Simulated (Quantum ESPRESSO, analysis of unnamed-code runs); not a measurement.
Computed results, one entry a study.

**MgF2 (P4_2/mnm), nudged elastic band: V_F hop (2.8 Å) (q = 0) (Quantum ESPRESSO)**

The cell holds 71 atoms: 24 Mg and 47 F. Cell: a = 9.195 Å, b = 9.195 Å, c = 9.131 Å, α = 90.0°, β = 90.0°, γ = 90.0°. It derives from MgF2 (space group P4_2/mnm). Nearest the centre at fractional (0.526, 0.625, 0.583): F70 at 1.39 Å, Mg67 at 1.39 Å, F47 at 2.29 Å, Mg60 at 2.48 Å, F33 at 2.56 Å, Mg61 at 2.57 Å, F64 at 2.58 Å, F65 at 2.74 Å.

| Item | Value |
| --- | --- |
| method | Quantum ESPRESSO plane-wave DFT, PBEsol, GBRV 1.5 PBEsol potentials; relaxation of all atoms of a defect supercell (and 1 further level or step) |
| program | Quantum ESPRESSO 7.5 |
| settings of one run | cutoff 489.805 eV, 289 bands, potential files F: f_pbesol_v1.4.uspp.F.UPF, Mg: mg_pbesol_v1.4.uspp.F.UPF, valence F: 7.0, Mg: 10.0 e, potential kinds F: us, Mg: us, k points zone centre |
| cost | 3 runs, 1.6 h in all on 4 MPI ranks of Intel Xeon Platinum 8259CL at 2.50GHz (Skylake/Cascade Lake), shared host (the runs of this entry) |
| notes | The program’s warnings: the system is metallic, specify occupations. With an assumed prefactor of 1e13 per second it gives one hop a second along this one path at about 560 K; whether such hops link up through the crystal wasn’t checked. What this leaves open: sampling at the zone centre alone can move energies of charged and open-shell states by tenths of an eV or more in cells of this size; PBEsol makes the gap too small and tends to spread out bound carriers. The cutoff of 36 Ry is under the 40 Ry advised for these potentials. |
| barrier forward | 1.44 eV |
| barrier backward | 1.43 eV |
| end less start | 0.00 eV |
| hop length | 2.79 Å |
| band iterations, as the log counts them | 10 |

The top of the band lies 1.44 eV above the start and 1.43 eV above the end, which are alike in energy and neighbours. No record shows where the unpaired electron stands at the top, which bears on this barrier.

[Hosts, paths, dates, database ids (printed as entryN), source tags and the programs' standing remarks are cut or masked in the printed files.]
